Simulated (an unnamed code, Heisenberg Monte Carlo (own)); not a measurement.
## KVF3: checking a spin model with pencil and paper

Task: from a short table of exchange couplings for KVF3, derive the molecular field and what follows from it.

Method: PBEsol with U = 3.2 eV on V d; plane-wave spin-polarised DFT, collinear, PAW, exchange couplings from one run's states; PAW set soft_1, in the unnamed code.

In doubt: couplings from runs with rigid moments are approximate, which bears on exchange couplings and what follows from them.

## Step 1: The starting structure

It takes space group Pm-3m (No. 221, cubic). The conventional cell has a = 4.131 Å, b = 4.131 Å, c = 4.131 Å, α = 90.00°, β = 90.00°, γ = 90.00°. K has 12 F at 2.92 Å nearest. V has 6 F at 2.07 Å nearest. Nearest to F lie 2 V at 2.07 Å and 4 K at 2.92 Å. Farther neighbours and most contacts between anions are not listed.

## Step 2: The couplings

input.yaml

```yaml
crystal:
  lattice:
    - [8.262, 0.0, 0.0]
    - [4.131, 4.131, 0.0]
    - [4.131, 0.0, 4.131]
  atoms:
    - { symbol: K, position: [0.0, 0.0, 0.0] }
    - { symbol: K, position: [0.5, 0.0, 0.0] }
    - { symbol: V, position: [0.75, 0.5, 0.5], spin: 2.2 }
    - { symbol: V, position: [0.25, 0.5, 0.5], spin: -2.2 }
    - { symbol: F, position: [0.0, 0.5, 0.0] }
    - { symbol: F, position: [0.5, 0.5, 0.0] }
    - { symbol: F, position: [0.5, 0.5, 0.5] }
    - { symbol: F, position: [0.0, 0.5, 0.5] }
    - { symbol: F, position: [0.0, 0.0, 0.5] }
    - { symbol: F, position: [0.5, 0.0, 0.5] }
magnetization:
  spin_polarized: true
kpoints:
  mp_grid: { grid: [4, 8, 8] }
  band_path:
    path:
      - [0.0, 0.0, 0.0]
      - [0.0, 0.5, 0.0]
      - [0.25, 0.625, 0.25]
      - [0.75, 0.75, 0.375]
      - [0.0, 0.0, 0.0]
      - [0.5, 0.5, 0.5]
      - [0.5, 0.75, 0.25]
    npoints: 11
hamiltonian:
  xc: pbesol
  hubbard:
    sites: [{ species: V, l: d, u_eff: 3.2, starting_ns: occupation_matrices }]
  pseudopotentials: { kind: paw, paw: { folder: soft_1 }, xc_functional: pbe }
scf:
  occupations: { method: fermi_dirac, width: 0.05 }
  lower_state_search: "off"
output:
  write_bands: true
  eigenstates:
    nscf_kmesh: { grid: [4, 8, 8] }
    top_band: c86
    exchange_couplings: { magnetic: [{ species: V }] }
checkpoint:
  read: ground.run
```

The run is started by

```bash
$ dft run input.yaml --threads 4 --pin off --max-ram 8192MiB --backend cpu --events-out ev --progress --plain --runs-dir out
```

Numbers of over 12 decimals in the logs are rounded to 6 here.

Output:

```text
[...]
k-point 0 ↑: bands = [... 39 lower, 2.9405, 6.7735, 6.7735, 6.7735, 9.8487, 11.1229, 11.1229, 12.4947, ... 9 higher]
  k-point 1 ↑: bands = [... 39 lower, 2.9382, 6.7760, 6.8106, 6.8106, 10.0977, 11.1292, 11.2494, 12.4584, ... 9 higher]
  k-point 2 ↑: bands = [... 39 lower, 2.9324, 6.7835, 6.8900, 6.8900, 10.7066, 11.1427, 11.4783, 12.4537, ... 9 higher]
  k-point 18 ↓: bands = [... 39 lower, 2.6618, 6.8765, 6.9091, 6.9091, 11.5578, 11.5578, 12.0273, 12.1567, ... 9 higher]
Occupation matrices written to <dir>
[key lines of the parts left out:]
SCF converged after 13 iterations
Magnetization: 0.0000 μB (43.0000 up, 43.0000 down)
Free energy (F): -13612.775832 eV
Fermi energy:    8.546299 eV
```

The job ended after 3.6 min (4 threads of Arm Neoverse V2, shared host; peak memory 2.2 GiB; 14 min of CPU time).

This run about the antiferromagnetic state, at constrained moments, gave the couplings below. The convention is E = −Σ J_ij e_i·e_j over ordered pairs of unit vectors, so every pair counts twice and J > 0 favours parallel moments. The V atoms that carry the moments see the same couplings, so one of them stands for all; s is +1 for neighbours whose moment is parallel in this state and −1 for opposed ones.

| distance (Å) | neighbours z | s | J (meV) |
| --- | --- | --- | --- |
| 4.13 | 6 | -1 | -3.12 |
| 5.84 | 12 | +1 | 0.0076 |

Shells beyond 5.84 Å are left out: from this cut on the running sum stays, over the next shells, within 2.5 % of the sum out to 10.1 Å, so closeness to the program's value is partly built in; the exercise shows the formula.

## Step 3: The molecular field

Replace the neighbours of one spin by their thermal mean, ⟨e_j⟩ = s_j m ẑ. Since each pair enters the energy twice, the spin feels E = −h e_z with h = 2 J₀ m and J₀ = Σ z s J. A classical unit vector in this field has m = L(h/k_BT), and the Langevin function starts as L(x) ≈ x/3. A solution with m ≠ 0 first appears where 2 J₀/(3 k_BT) = 1.

| distance (Å) | z × s × J | term (meV) | running J₀ (meV) | 2 J₀/3k_B (K) |
| --- | --- | --- | --- | --- |
| 4.13 | 6 × (-1) × (-3.12) | 18.7 | 18.7 | 145 |
| 5.84 | 12 × (+1) × (0.0076) | 0.0912 | 18.8 | 146 |

With k_B = 0.08617 meV/K: T = 2 × 18.81 / (3 × 0.08617) = 146 K. The program, summing all shells, gives 146 K.

## Step 4: A check against total energies

The energy of a collinear order is −Σ z s J a spin, with the signs s of that order. Summed by program over every pair out to 10.1 Å, against the free energies of self-consistent runs at a smearing of 0.05 eV (meV a magnetic atom, above «antiferro q=(1/2,1/2,1/2) +−»; q in fractions of the reciprocal vectors of the smallest cell):

| typed order | from the couplings | self-consistent | largest moment (μB) |
| --- | --- | --- | --- |
| antiferro q=(0,1/2,1/2) +− | 12.6 | 12.4 | 2.22 |
| antiferro q=(0,0,1/2) +− | 25.1 | 25.0 | 2.22 |
| ferro + | 37.4 | 37.2 | 2.23 |

## Step 5: Results

```json
{
 "J₀ from the table": "18.8 meV",
 "mean-field temperature by hand": "146 K",
 "mean-field temperature of the program": "146 K"
}
```

**Reading.** The table gives J₀ = 18.8 meV and a mean-field temperature of 146 K, 0.051 % from the program's value. Summed by distance, the neighbours at 4.13 Å support the order most, with 18.7 meV. The couplings miss the energies of the other orders by up to 2 %; leaving out the last 1 Å of pairs moves the sums by under 0.01 meV. Fluctuations lower the estimate: 96.4 K by Tyablikov, 100 K by Monte Carlo (own code), smoothed heat-capacity peak and 108 K by its susceptibility peak, against 146 K in mean field.

What this leaves open: In sibling runs with other settings (the kind of rotation, the Hubbard U and strain; 1 of 12 at rigid moments) the mean-field temperature, where this order stays the lowest by its couplings, runs from 90.7 to 302 K. This exercise is set only for crystals whose listed pairs give the program's mean-field value within 4 %, so that agreement is no test of the method. Temperatures are for classical spins of fixed length. The cell is a database entry; whether it is the phase that this substance takes at low temperature was not checked, so the results belong to this structure alone. The program's own search for lower states was off in the run that this rests on.

[Logs and program files are shortened in this print: banners, set-up blocks, solver, clock and traceback lines can be left out without a mark of their own.]

[Logs are printed without paths, hosts, clocks, repeated set-up lines and the standing remarks that a program may print on its own settings, such as how far it seeks lower states.]

[Hosts, paths, dates, database ids (printed as entryN), source tags and the programs' standing remarks are cut or masked in the printed files.]

[Where a cell is said to come from a database of computed structures, the database is the Materials Project.]
